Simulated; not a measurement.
# F_N (−1) in a 126-atom cell of Si3N4 (P6_3/m)

Wanted: the geometry of F_N at charge −1 in Si3N4 (P6_3/m), and the states that it brings. We take a cell of 126 host atoms with 1 N taken out and 1 F put in.

Main program and level: unnamed code; plane-wave PAW DFT, PBEsol; relaxation and single points of a defect supercell at fixed charge in a uniform background.

**1. The structure**

The cell holds 126 atoms: 54 Si, 71 N and 1 F. Cell: a = 13.206 Å, b = 13.206 Å, c = 8.731 Å, α = 90.0°, β = 90.0°, γ = 120.0°. It derives from Si3N4 (space group P6_3/m). Nearest the centre at fractional (0.576, 0.453, 0.583): F83 at 0.00 Å, Si101 at 1.74 Å, Si59 at 1.74 Å, Si56 at 1.74 Å, N62 at 2.78 Å, N123 at 2.82 Å, N81 at 2.82 Å, N116 at 2.82 Å. The cell carries charge −1.

Screening for the image-charge correction: ε∞ = (4.29, 4.29, 4.37), ε0 = (8.29, 8.29, 8.25), from a response run on this crystal (DFPT, PBEsol) at that run's own cell.

The cell's shortest repeat is 8.7 Å.

The total moment is held at 1 μB.

**2. Relaxation, PBEsol**

Random displacements of about 0.05 Å break the site symmetry at the start, so that the relaxation can reach a distorted minimum if there is one. Forces are taken at one point at (¼, ¼, ¼). The cell holds 1 electron more than the neutral one, with a uniform background that keeps it neutral on the whole. The electron count is odd, so at least one spin is unpaired; this run locks the moment at 1 μB.

qm1_M1.relax/input.yaml reads:

```yaml
crystal:
  lattice:
    - [11.43668588, 6.60297367, 0.0]
    - [-11.43668588, 6.60297367, 0.0]
    - [0.0, 0.0, 2.91025578]
  atoms:
    - { symbol: Si, position: [0.01950046, 0.80655545, 0.75] }
    - { symbol: Si, position: [0.3528338, 0.47322211, 0.75] }
    - { symbol: Si, position: [0.68616713, 0.13988878, 0.75] }
    - { symbol: Si, position: [0.21294502, 0.01950046, 0.25] }
    - { symbol: Si, position: [0.54627835, 0.68616713, 0.25] }
    - { symbol: Si, position: [0.87961168, 0.3528338, 0.25] }
    - { symbol: Si, position: [0.13988878, 0.45372165, 0.25] }
    - { symbol: Si, position: [0.47322211, 0.12038832, 0.25] }
    - { symbol: Si, position: [0.80655545, 0.78705498, 0.25] }
    - { symbol: Si, position: [0.19344455, 0.21294502, 0.75] }
    - { symbol: Si, position: [0.52677789, 0.87961168, 0.75] }
    - { symbol: Si, position: [0.86011122, 0.54627835, 0.75] }
    - { symbol: Si, position: [0.12038832, 0.6471662, 0.75] }
    - { symbol: Si, position: [0.45372165, 0.31383287, 0.75] }
    - { symbol: Si, position: [0.78705498, 0.98049954, 0.75] }
    - { symbol: Si, position: [0.31383287, 0.86011122, 0.25] }
    - { symbol: Si, position: [0.6471662, 0.52677789, 0.25] }
    - { symbol: Si, position: [0.98049954, 0.19344455, 0.25] }
    - { symbol: "N", position: [0.0, 0.66666667, 0.75] }
    - { symbol: "N", position: [0.33333333, 0.33333333, 0.75] }
    - { symbol: "N", position: [0.66666667, 0.0, 0.75] }
    - { symbol: "N", position: [0.0, 0.33333333, 0.25] }
    - { symbol: "N", position: [0.33333333, 0.0, 0.25] }
    - { symbol: "N", position: [0.66666667, 0.66666667, 0.25] }
    - { symbol: "N", position: [0.21345843, 0.45653274, 0.75] }
    - { symbol: "N", position: [0.54679176, 0.12319941, 0.75] }
    - { symbol: "N", position: [0.8801251, 0.78986608, 0.75] }
    - { symbol: "N", position: [0.09025902, 0.8801251, 0.25] }
    - { symbol: "N", position: [0.42359235, 0.54679176, 0.25] }
    - { symbol: "N", position: [0.75692569, 0.21345843, 0.25] }
    - { symbol: "N", position: [0.12319941, 0.57640765, 0.25] }
    - { symbol: "N", position: [0.45653274, 0.24307431, 0.25] }
    - { symbol: "N", position: [0.78986608, 0.90974098, 0.25] }
    - { symbol: "N", position: [0.21013392, 0.09025902, 0.75] }
    - { symbol: "N", position: [0.54346726, 0.75692569, 0.75] }
    - { symbol: "N", position: [0.87680059, 0.42359235, 0.75] }
    - { symbol: "N", position: [0.1198749, 0.21013392, 0.25] }
    - { symbol: "N", position: [0.45320824, 0.87680059, 0.25] }
    - { symbol: "N", position: [0.78654157, 0.54346726, 0.25] }
    - { symbol: "N", position: [0.24307431, 0.78654157, 0.75] }
    - { symbol: "N", position: [0.57640765, 0.45320824, 0.75] }
    - { symbol: "N", position: [0.90974098, 0.1198749, 0.75] }
  supercell: [1, 1, 3]
  defects: [{ substitution: { at: 82, symbol: F } }]
total_charge: -1
basis:
  ecutwfc: 420
  xc_grid: 2
hamiltonian:
  xc: pbesol
  pseudopotentials: { kind: paw, paw: { folder: soft_1 }, xc_functional: pbe }
kpoints:
  mp_grid: { grid: [1, 1, 1], shift: [0.25, 0.25, 0.25] }
magnetization:
  spin_polarized: true
  initial_magnetization: 1
  spin_locking: { lock_magnetization: hard }
scf:
  occupations: { method: fixed }
  max_iter: 100
output:
  forces: true
  charged_corrections: { epsilon: [4.29, 4.29, 4.37], static_epsilon: [8.29, 8.29, 8.25] }
relax:
  f_tol: 0.02
  max_steps: 80
  random_displacement: { amplitude: 0.05, seed: 9577 }
checkpoint:
  write: "../qm1_M1.relax.run"
  compress: false
  write_wavefunctions: true
  write_every: 100000
```

The run is started by

```console
$ dft run input.yaml --threads 8 --pin off --max-ram 22609MiB --backend cpu --events-out ev --progress --plain --runs-dir out
```

Numbers of over 12 decimals in the logs are rounded to 6 here.

The log of the run:

```text
[... repeated set-up lines and file paths are left out, and long positions are rounded to six places ...]
Engine: dft, aarch64-unknown-linux-gnu
Pseudopotentials: kind: paw
Pseudopotential: Si, paw, valence charge 4, recommended cutoff 420 eV (normal), soft_1/Si.paw
Pseudopotential: N, paw, valence charge 5, recommended cutoff 420 eV (normal), soft_1/N.paw
Pseudopotential: F, paw, valence charge 7, recommended cutoff 420 eV (normal), soft_1/F.paw
Functional definition: PBEsol
  exchange = pbesol_x
  correlation = pbesol_c
Crystal: 126 atoms, lattice volume = 1318.628 Å³
Basis set: ecut = 420 eV, 25805 PW (Γ), exchange–correlation on 180×180×120 points (8 copies of the dense FFT grid, shifted against one another)
Bands: 416, of which v1, the nominal top of the filled ones, is band 290 counted from 1 (289 counted from 0)
Symmetry: 1 space group operations
k-points: 1
Non-local potential: Si, projectors of the file, l = 0: 2, l = 1: 2, l = 2: 1
Non-local potential: N, projectors of the file, l = 0: 2, l = 1: 2, l = 2: 1
Non-local potential: F, projectors of the file, l = 0: 2, l = 1: 2, l = 2: 1
PAW form: soft (Blöchl's): semilocal exchange-correlation on the pseudo side does not see the compensation charge
PAW frozen core: Si, regenerated for the run's functional, and the local potential with it (the file was generated under x = pbe(κ = 0.804, μ = 0.219515), c = pbe(β = 0.066725))
PAW frozen core: N, regenerated for the run's functional, and the local potential with it (the file was generated under x = pbe(κ = 0.804, μ = 0.219515), c = pbe(β = 0.066725))
PAW frozen core: F, regenerated for the run's functional, and the local potential with it (the file was generated under x = pbe(κ = 0.804, μ = 0.219515), c = pbe(β = 0.066725))
PAW one-centre angular grid: Si, 110 points (default); XC on 64 Gauss nodes
PAW one-centre angular grid: N, 110 points (default); XC on 64 Gauss nodes
PAW one-centre angular grid: F, 110 points (default); XC on 64 Gauss nodes
Initial density: superposition of atomic densities (chi_scale 0.1, normalization cell, long waves kept (reshape's long-wave potential 0.54 eV rms))
Starting moments: Σ|m| = 1 μB on 126 of 126 sites
Initial wavefunctions: pseudopotential atomic-orbital guess
Functional: x = pbesol(κ = 0.804, μ = 0.123457), c = pbesol(β = 0.046)
SCF iter   1: F=—  HF=-61471.484028 eV  |F-HF|=—  |Δ(HF+E_count)|=         —  Δρ=7.82e-2 (↑7.79e-2 ↓7.82e-2)  dr2=3.83e2  dr2_m=7.67e-3  M=1.000 μB ∫|m|=1.003 μB  β_m=0.30  ethr=3.10e-3  ⟨swp⟩=7.0  Hψ=3318  notcnv=0  defer=240
preconditioner: auto → Resta (q_TF=auto, 2.379 Å⁻¹)  ε∞=3.6  [insulator: Δε(μ)=0.049 eV  Ē_g=15.320 eV  n_scr=282 (ndim 8)  ℏωp=24.6 eV  f_vac=0.010  ε∞_Penn≈3.6]
spin=Collinear: Resta preconditioning applied to the charge; magnetization (m = ρ↑ − ρ↓) channel mixes plain (no charge-response kernel on spin).
SCF iter   2: F=—  HF=-61384.537541 eV  |F-HF|=—  |Δ(HF+E_count)|=    8.69e1  Δρ=3.80e-2 (↑3.74e-2 ↓3.80e-2)  dr2=8.28e1  dr2_m=5.86e-3  M=1.000 μB ∫|m|=1.004 μB  β_m=0.42  ethr=3.10e-3  ⟨swp⟩=4.0  Hψ=2245  notcnv=0  defer=247
SCF iter   3: F=—  HF=-61362.025119 eV  |F-HF|=—  |Δ(HF+E_count)|=    2.25e1  Δρ=1.55e-2 (↑1.55e-2 ↓1.55e-2)  dr2=8.31e0  dr2_m=4.04e-3  M=1.000 μB ∫|m|=1.026 μB  β_m=0.51  ethr=3.10e-3  ⟨swp⟩=4.0  Hψ=1475  notcnv=0  defer=243
SCF iter   4: F=—  HF=-61360.462454 eV  |F-HF|=—  |Δ(HF+E_count)|=    1.56e0  Δρ=6.76e-3 (↑6.76e-3 ↓6.67e-3)  dr2=1.38e0  dr2_m=2.69e-3  M=1.000 μB ∫|m|=1.057 μB  β_m=0.61  ethr=1.44e-3  ⟨swp⟩=6.0  Hψ=1910  notcnv=0  defer=248
SCF iter   5: F=—  HF=-61360.312233 eV  |F-HF|=—  |Δ(HF+E_count)|=   1.50e-1  Δρ=1.41e-3 (↑1.41e-3 ↓1.25e-3)  dr2=1.26e-1  dr2_m=7.34e-4  M=1.000 μB ∫|m|=1.087 μB  β_m=0.78  ethr=2.38e-4  ⟨swp⟩=4.5  Hψ=1443  notcnv=0  defer=249
SCF iter   6: F=—  HF=-61360.325543 eV  |F-HF|=—  |Δ(HF+E_count)|=   1.33e-2  Δρ=5.55e-4 (↑5.55e-4 ↓4.09e-4)  dr2=2.67e-2  dr2_m=5.16e-4  M=1.000 μB ∫|m|=1.092 μB  β_m=0.77  ethr=2.17e-5  ⟨swp⟩=7.0  Hψ=1199  notcnv=0  defer=249
SCF iter   7: F=—  HF=-61360.328286 eV  |F-HF|=—  |Δ(HF+E_count)|=   2.74e-3  Δρ=2.52e-4 (↑2.52e-4 ↓2.37e-4)  dr2=3.86e-3  dr2_m=2.18e-5  M=1.000 μB ∫|m|=1.096 μB  β_m=0.83  ethr=4.61e-6  ⟨swp⟩=4.5  Hψ=1442  notcnv=0  defer=249
SCF iter   8: F=—  HF=-61360.330740 eV  |F-HF|=—  |Δ(HF+E_count)|=   2.45e-3  Δρ=1.19e-4 (↑1.19e-4 ↓1.00e-4)  dr2=1.32e-3  dr2_m=1.17e-5  M=1.000 μB ∫|m|=1.099 μB  β_m=0.82  ethr=6.67e-7  ⟨swp⟩=3.0  Hψ=1181  notcnv=0  defer=249
SCF iter   9: F=—  HF=-61360.331176 eV  |F-HF|=—  |Δ(HF+E_count)|=   4.36e-4  Δρ=5.27e-5 (↑5.27e-5 ↓4.34e-5)  dr2=1.67e-4  dr2_m=3.80e-6  M=1.000 μB ∫|m|=1.100 μB  β_m=0.86  ethr=2.27e-7  ⟨swp⟩=3.0  Hψ=1032  notcnv=0  defer=249
SCF iter  10: F=—  HF=-61360.331287 eV  |F-HF|=—  |Δ(HF+E_count)|=   1.11e-4  Δρ=2.11e-5 (↑2.11e-5 ↓2.06e-5)  dr2=2.37e-5  dr2_m=2.47e-7  M=1.000 μB ∫|m|=1.100 μB  β_m=0.82  ethr=2.89e-8  ⟨swp⟩=3.5  Hψ=1298  notcnv=0  defer=249
SCF iter  11: F=—  HF=-61360.331298 eV  |F-HF|=—  |Δ(HF+E_count)|=   1.13e-5  Δρ=9.18e-6 (↑9.18e-6 ↓8.67e-6)  dr2=4.25e-6  dr2_m=5.98e-8  M=1.000 μB ∫|m|=1.100 μB  β_m=0.78  ethr=1.73e-9  ⟨swp⟩=6.0  Hψ=2354  notcnv=0
SCF iter  12: F=-61360.331299 eV  HF=-61360.331300 eV  |F-HF|=1.84e-7  |Δ(HF+E_count)|=   1.62e-6  Δρ=3.12e-6 (↑3.12e-6 ↓2.98e-6)  dr2=4.65e-7  dr2_m=9.62e-9  M=1.000 μB ∫|m|=1.100 μB  ethr=7.34e-10  ⟨swp⟩=5.5  Hψ=2220  notcnv=0
SCF 1 converged in 12 iterations: F = -61360.331299 eV  dr2 = 4.65e-7
  greatest PAW one-centre occupation: 0.963 electrons in one spin orbital (limit 2), on the F atom at site 82 (counted from 0), in its partial waves of l = 0
relax step   1: F+E_penalty+E_count = -61360.33129945 eV  Δ(F+E_penalty+E_count) = +0.000e0 eV  max|allowed force component| = 4.719e0 eV/Å  Δτ_max = 0.0000 Å  (12 SCF iters, dr2 threshold 1.00e-5 eV, accepted)
[... the SCF cycles and remarks between the steps are left out from here to the last step ...]
relax step   2: F+E_penalty+E_count = -61364.16788456 eV  Δ(F+E_penalty+E_count) = -3.837e0 eV  max|allowed force component| = 2.770e0 eV/Å  Δτ_max = 0.0778 Å  (7 SCF iters, dr2 threshold 1.00e-4 eV, accepted)
relax step   3: F+E_penalty+E_count = -61366.61034101 eV  Δ(F+E_penalty+E_count) = -2.442e0 eV  max|allowed force component| = 2.346e0 eV/Å  Δτ_max = 0.1799 Å  (8 SCF iters, dr2 threshold 1.00e-4 eV, accepted)
relax step   4: F+E_penalty+E_count = -61367.29734500 eV  Δ(F+E_penalty+E_count) = -6.870e-1 eV  max|allowed force component| = 3.336e0 eV/Å  Δτ_max = 0.2000 Å  (8 SCF iters, dr2 threshold 1.00e-4 eV, accepted)
[...]
relax step  19: F+E_penalty+E_count = -61370.42659806 eV  Δ(F+E_penalty+E_count) = +1.825e-5 eV  max|allowed force component| = 1.670e-1 eV/Å  Δτ_max = 0.0295 Å  (6 SCF iters, dr2 threshold 9.93e-7 eV, rejected (line search))
relax step  20: F+E_penalty+E_count = -61370.42661641 eV  Δ(F+E_penalty+E_count) = -1.066e-7 eV  max|allowed force component| = 1.119e-1 eV/Å  Δτ_max = 0.0000 Å  (7 SCF iters, accepted)
relax step  21: F+E_penalty+E_count = -61370.42661608 eV  Δ(F+E_penalty+E_count) = +3.281e-7 eV  max|allowed force component| = 1.666e-1 eV/Å  Δτ_max = 0.0294 Å  (6 SCF iters, dr2 threshold 4.24e-6 eV, rejected (line search))
relax step  22: F+E_penalty+E_count = -61370.43054168 eV  Δ(F+E_penalty+E_count) = -3.925e-3 eV  max|allowed force component| = 2.362e-2 eV/Å  Δτ_max = 0.0147 Å  (7 SCF iters, accepted)
relax step  23: F+E_penalty+E_count = -61370.43058098 eV  Δ(F+E_penalty+E_count) = -3.929e-5 eV  max|allowed force component| = 3.445e-2 eV/Å  Δτ_max = 0.0068 Å  (6 SCF iters, accepted)
SCF iter   1: F=—  HF=-61370.431402 eV  |F-HF|=—  |Δ(HF+E_count)|=         —  Δρ=9.70e-5 (↑9.43e-5 ↓9.70e-5)  dr2=3.64e-4  dr2_m=1.64e-6  M=1.000 μB ∫|m|=1.062 μB  β_m=0.30  ethr=7.91e-7  ⟨swp⟩=5.0  Hψ=1595  notcnv=0  defer=249
SCF iter   2: F=—  HF=-61370.431335 eV  |F-HF|=—  |Δ(HF+E_count)|=   6.69e-5  Δρ=6.96e-5 (↑6.78e-5 ↓6.96e-5)  dr2=1.84e-4  dr2_m=8.94e-7  M=1.000 μB ∫|m|=1.062 μB  β_m=0.65  ethr=6.29e-8  ⟨swp⟩=1.5  Hψ=849  notcnv=0  defer=248
SCF iter   3: F=—  HF=-61370.431317 eV  |F-HF|=—  |Δ(HF+E_count)|=   1.74e-5  Δρ=1.13e-5 (↑1.13e-5 ↓1.11e-5)  dr2=4.62e-6  dr2_m=2.95e-8  M=1.000 μB ∫|m|=1.062 μB  β_m=0.61  ethr=3.18e-8  ⟨swp⟩=2.0  Hψ=1167  notcnv=0  defer=244
SCF iter   4: F=—  HF=-61370.430799 eV  |F-HF|=—  |Δ(HF+E_count)|=   5.18e-4  Δρ=4.32e-6 (↑4.32e-6 ↓4.24e-6)  dr2=5.11e-7  dr2_m=7.10e-9  M=1.000 μB ∫|m|=1.062 μB  β_m=0.74  ethr=7.98e-10  ⟨swp⟩=2.0  Hψ=1167  notcnv=0  defer=244
iter 5 did not close the SCF: its close was put off for a magnetic moment that had not settled (scf_convergence_deferred on its scf_iter line)
SCF iter   5: F=-61370.430799 eV  HF=-61370.430799 eV  |F-HF|=1.82e-8  |Δ(HF+E_count)|=   3.66e-8  Δρ=1.21e-6 (↑1.21e-6 ↓1.18e-6)  dr2=6.47e-8  dr2_m=6.15e-10  M=1.000 μB ∫|m|=1.062 μB  β_m=0.75  ethr=1.73e-11  ⟨swp⟩=4.0  Hψ=2433  notcnv=0
SCF iter   6: F=-61370.430799 eV  HF=-61370.430799 eV  |F-HF|=1.77e-9  |Δ(HF+E_count)|=   4.24e-9  Δρ=4.96e-7 (↑4.81e-7 ↓4.96e-7)  dr2=8.72e-9  dr2_m=3.87e-11  M=1.000 μB ∫|m|=1.062 μB  ethr=1.12e-11  ⟨swp⟩=2.0  Hψ=2442  notcnv=0
SCF 24 converged in 6 iterations: F = -61370.430799 eV  dr2 = 8.72e-9
relax step  24: F+E_penalty+E_count = -61370.43079943 eV  Δ(F+E_penalty+E_count) = -2.185e-4 eV  max|allowed force component| = 9.450e-3 eV/Å  Δτ_max = 0.0032 Å  (6 SCF iters, accepted)
NSCF: frozen V_eff on 1 k-points
the band table was solved once a step of the walk had ended and its energy, with any forces and stress, was formed, with the checks that follow a solve (4387 applications of the Hamiltonian). They found nothing against the state; [...]
SCF converged after 6 iterations
Stability checked in part: among states of this total moment the steps that led to this state did not find it unstable. No probe was made; neither looks for a lower state of another moment (fixed_total_moment; see scf.lower_state_search)
Magnetization: 1.0000 μB (290.0000 up, 289.0000 down)
Absolute magnetization: 1.0642 μB (∫|ρ↑−ρ↓|, with the PAW one-centre terms)
Spin contamination: 0.0035 ħ² per cell (⟨S²⟩ above its minimum at these occupations)
Per-site moments (μB) at R_I (Å): [(3.446041013824055e-5, 0.714205), (3.083035140694034e-5, 0.715965), (9.240117492375173e-6, 0.714683), [... 123 left out ...]
Free energy (F): -61370.430799 eV
Harris-Foulkes:  -61370.430799 eV  (|F-HF|=1.77e-9)
Internal energy: -61370.430799 eV  (E = F + TS)
E sigma→0 (E₀):  -61370.430799 eV
Fermi energy:    10.165531 (↑ 10.165531, ↓ 8.250649) eV
--- Per-component energies (eV) ---
  E_band       = 476.441666
  E_kinetic    = 12033.402846
  E_local      = -18769.580954  (includes V_loc(G=0)·N_el)
  E_nonlocal   = 3727.733716
  E_hartree    = 6651.301396
  E_xc         = -7400.408751
  E_vxc        = -8167.096546  (∫ρ·V_xc dr)
  E_paw        = -35870.073002  (= ΣΔE_a)
  E_vpaw       = -1650.683842  (= ΣTr[D̂ρ^β])
  E_aug_tail   = 0.064349  (compensation charges beyond the density's cutoff)
  E_ewald      = -21746.612135
  E_core_change = 3.741736  (= ΣΔE_core)
  E_smearing   = -0.000000  (= −TS)
  E_closure    = -0.000000  (closes the sum)
  E_deformation_potential = -16.263306  (in the stress; not in F)
  Σ components = -61370.430799   (vs F -61370.430799, Δ=0.00e0)
--- Forces (eV/Å), atoms counted from 1 ---
  atom   1  Si    -0.00011988     0.00074022    -0.00066760
  atom   2  Si     0.00049049    -0.00141093    -0.00220382
  [... 53 atoms left out ...]
  atom  56  Si     0.00017540     0.00304356     0.00780890
  [... 2 atoms left out ...]
  atom  59  Si     0.00158565     0.00777204    -0.00025593
  [... 2 atoms left out ...]
  atom  62  N     -0.00157299    -0.00123768    -0.00115571
  [... 11 atoms left out ...]
  atom  74  N     -0.00076011    -0.00031824     0.00155174
  [... 6 atoms left out ...]
  atom  81  N      0.00256527     0.00226752    -0.00145447
  [... 1 atom left out ...]
  atom  83  F     -0.00945007    -0.00679933     0.00426552
  [... 17 atoms left out ...]
  atom 101  Si    -0.00195870    -0.00318685    -0.00505882
  [... 6 atoms left out ...]
  atom 108  N      0.00135162    -0.00202280     0.00027335
  [... 7 atoms left out ...]
  atom 116  N      0.00295967    -0.00266979     0.00496100
  [... 6 atoms left out ...]
  atom 123  N     -0.00051889     0.00002239    -0.00091473
  [... 3 atoms left out ...]
  max |Σ_I F_I| component: 1.69e-5 eV/Å
--- Charged-cell corrections in eV (Makov–Payne, q = -1.000 e, ε = [8.290, 8.290, 8.250]) ---
  F (periodic)     = -61370.430799  (uncorrected; the corrections below are reported, never added to it)
  E_corr1          = +0.218289  (monopole, q²α_M/2ε̄L, of the cell on which ε is isotropic)
  F Makov-Payne    = -61370.212510  (F + E_corr1; no measured alignment; for a localised charge, not one spread in a band: unchecked)
  no potential alignment in this run, which stands beside a crystal: run the host's input off dft write-host-input, and read the two finished runs by dft place-levels (neither reads a slab, a wire or a sheet, whose cell leaves a vacuum)
--- Band table (eV) ---
  k-point 0 ↑: bands = ["-17.2371", "-9.8403", "-9.7222", "-9.5461", [... 408 left out ...] "17.1498", "17.1653", "17.2020", "17.2214"]
  k-point 0 ↓: bands = ["-17.1757", "-9.8379", "-9.7208", "-9.5405", [... 408 left out ...] "17.1561", "17.1738", "17.2125", "17.2294"]
--- Relaxed structure (24 steps of the walk, 22 accepted, 0 SCFs on fresh bases) ---
  F+E_penalty+E_count = -61370.43079943 eV   max|allowed force component| = 9.450e-3 eV/Å
  atoms:
    - { symbol: Si, position: [0.020356, 0.807183, 0.250223] }
    - { symbol: Si, position: [0.351055, 0.476273, 0.250772] }
    [... 53 atoms left out ...]
    - { symbol: Si, position: [0.460437, 0.325747, 0.603497] }
    [... 2 atoms left out ...]
    - { symbol: Si, position: [0.654475, 0.530826, 0.420621] }
    [... 2 atoms left out ...]
    - { symbol: N, position: [0.330559, 0.334534, 0.594494] }
    [... 11 atoms left out ...]
    - { symbol: N, position: [0.465860, 0.252776, 0.431709] }
    [... 6 atoms left out ...]
    - { symbol: N, position: [0.794380, 0.547534, 0.413327] }
    [... 1 atom left out ...]
    - { symbol: F, position: [0.505931, 0.456268, 0.474013] }
    [... 17 atoms left out ...]
    - { symbol: Si, position: [0.639812, 0.509964, 0.731099] }
    [... 6 atoms left out ...]
    - { symbol: N, position: [0.662423, 0.657819, 0.745683] }
    [... 7 atoms left out ...]
    - { symbol: N, position: [0.449056, 0.236035, 0.761046] }
    [... 6 atoms left out ...]
    - { symbol: N, position: [0.787663, 0.540798, 0.747930] }
    [... 3 atoms left out ...]
```

Elapsed: 13 min, on 8 threads of Arm Neoverse V2, shared host; peak memory 5.6 GiB; 1.6 h of CPU time.

The steps of the relaxation (22 of 24):

```csv
step,energy less that of the first step (eV),largest force component (eV/Å)
1,0.0000,4.7194
2,-3.8366,2.7698
3,-6.2790,2.3460
4,-6.9660,3.3356
5,-7.7365,2.5922
6,-8.4481,1.7828
8,-8.9523,0.5407
9,-8.9921,0.7275
10,-9.0567,0.3526
11,-9.1382,0.4365
12,-9.2061,0.5675
13,-9.3956,0.8137
14,-9.6909,0.9703
15,-9.9594,0.5333
16,-9.9719,0.6832
17,-10.0921,0.1924
19,-10.0953,0.1670
20,-10.0953,0.1119
21,-10.0953,0.1666
22,-10.0992,0.0236
23,-10.0993,0.0344
24,-10.0995,0.0095
```

Relaxation steps 19, 21 were tried and not accepted.

The atoms that moved most (Å, from the sites as typed, ahead of the random displacement, the mean shift of all atoms taken out):

```
 atom      dx      dy      dz  length
  F83  -0.840  -0.447  -0.958   1.350
  N71  -0.286  -0.013  -0.012   0.286
Si101   0.110  -0.161  -0.169   0.258
 Si56  -0.058   0.121   0.173   0.219
  N41   0.149   0.100  -0.043   0.185
  N74  -0.003   0.124   0.128   0.178
 N116  -0.004  -0.098   0.093   0.135
 Si14   0.010   0.102   0.080   0.131
```

The largest force component ends at 0.0095 eV/Å, within the tolerance of 0.02 eV/Å. The energy fell by 10.10 eV, counted from the randomly displaced start.

Neighbours of F83 at the end:

```csv
atom,distance (Å)
Si59,1.762
Si56,1.891
N41,2.293
N62,2.309
N71,2.321
Si44,2.405
Si14,2.446
N74,2.493
```

Among the bonds that opened: Si101–F83 1.74 to 2.72 Å.

[end of part 1 of 2]

[Logs are printed without paths, hosts, clocks, repeated set-up lines and the standing remarks that a program may print on its own settings, such as how far it seeks lower states.]

[Hosts, paths, dates, database ids (printed as entryN), source tags and the programs' standing remarks are cut or masked in the printed files.]

[A defect's name tells the site on which it was built; relaxed atoms can leave that site.]

[For some hosts the program warned that the k-mesh of the response run may be too coarse for force constants and the static dielectric constant; such warnings are not shown here.]
